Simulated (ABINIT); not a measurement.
SrAlSiH (P3m1), treated twice.

```cif
data_structure
_symmetry_space_group_name_H-M 'P 1'
_symmetry_Int_Tables_number 1
_cell_length_a 4.2294
_cell_length_b 4.2294
_cell_length_c 4.9648
_cell_angle_alpha 90.000
_cell_angle_beta 90.000
_cell_angle_gamma 120.000
_cell_volume 76.91
loop_
_atom_site_label
_atom_site_type_symbol
_atom_site_fract_x
_atom_site_fract_y
_atom_site_fract_z
_atom_site_occupancy
Sr1 Sr 0.00000 0.00000 0.00018 1
Al2 Al 0.66667 0.33333 0.46043 1
Si3 Si 0.33333 0.66667 0.55473 1
H4 H 0.66667 0.33333 0.10765 1
```

The cell and positions are those that the Materials Project relaxed with its own functionals (PBE, PBE+U or r2SCAN), kept fixed.

The first (ABINIT, G0W0 on LDA, norm-conserving files, 3×3×2 mesh, 102 bands, screening to 130.6 eV, Godby-Needs plasmon pole) moved the gap on the mesh from 0.90 eV to 1.45 eV.

Question: What gap does the second give (ABINIT, evGW on LDA, norm-conserving files, 3×3×2 mesh, 102 bands, screening to 130.6 eV, Godby-Needs plasmon pole, carried to self-consistency)?

1.60 eV, that is +0.15 eV from the first. Updating W too weakens the screening and widens the gap further.

A denser mesh or path gives a starting gap of 0.53 eV: the GW mesh misses a band edge, so its gaps are not the fundamental one.

The 3×3×2 mesh is coarse for this cell, which bears on the long-range parts of exchange and screening.

Wall times in the study that this comes from, which may hold more runs than are used here (ABINIT, LDA, SrAlSiH, 4 atoms, cutoff 31 Ha), all on 4 MPI ranks of Arm Neoverse V2, shared host:

| run | k-mesh | bands | screening cutoff | frequencies | runs | wall time |
| --- | --- | --- | --- | --- | --- | --- |
| SCF | 6×6×4 | – | – | – | 1 | 16 s |
| states at fixed density | 3×3×2 | 112 | – | – | 1 | 30 s |
| screening | 3×3×2 | 102 | 4.8 Ha | plasmon pole | 1 | 11 s |
| G0W0 self-energy | 3×3×2 | 102 | 4.8 Ha | plasmon pole | 1 | 9.3 s |
| screening, one cycle | 3×3×2 | 102 | 4.8 Ha | plasmon pole | 4 | 5.8 to 7 s each |
| evGW self-energy, one cycle | 3×3×2 | 102 | 4.8 Ha | plasmon pole | 2 | 46 s each |

Each time is that of one step. Some steps read the files of earlier runs, which need not all be listed here.

[Paths, hosts, dates, memory and timing lines, banners, echoed tables and standing remarks are left out of the program output.]

[Logs are printed without paths, hosts, clocks, repeated set-up lines and the standing remarks that a program may print on its own settings, such as how far it seeks lower states.]

[Runs of the session that timed out or met a known fault of the program may be left out.]

[Hosts, paths, dates, database ids (printed as entryN), source tags and the programs' standing remarks are cut or masked in the printed files.]

[G0W0 gaps are taken among the corrected bands and points alone; a level outside them can change the order at an edge.]

[Where the unnamed code stands beside ABINIT at settings called matched, ABINIT's density can come from a denser mesh and the files from another edition; pairs whose starting gaps differed by over 0.03 eV were left out, so agreement reads better than it is.]
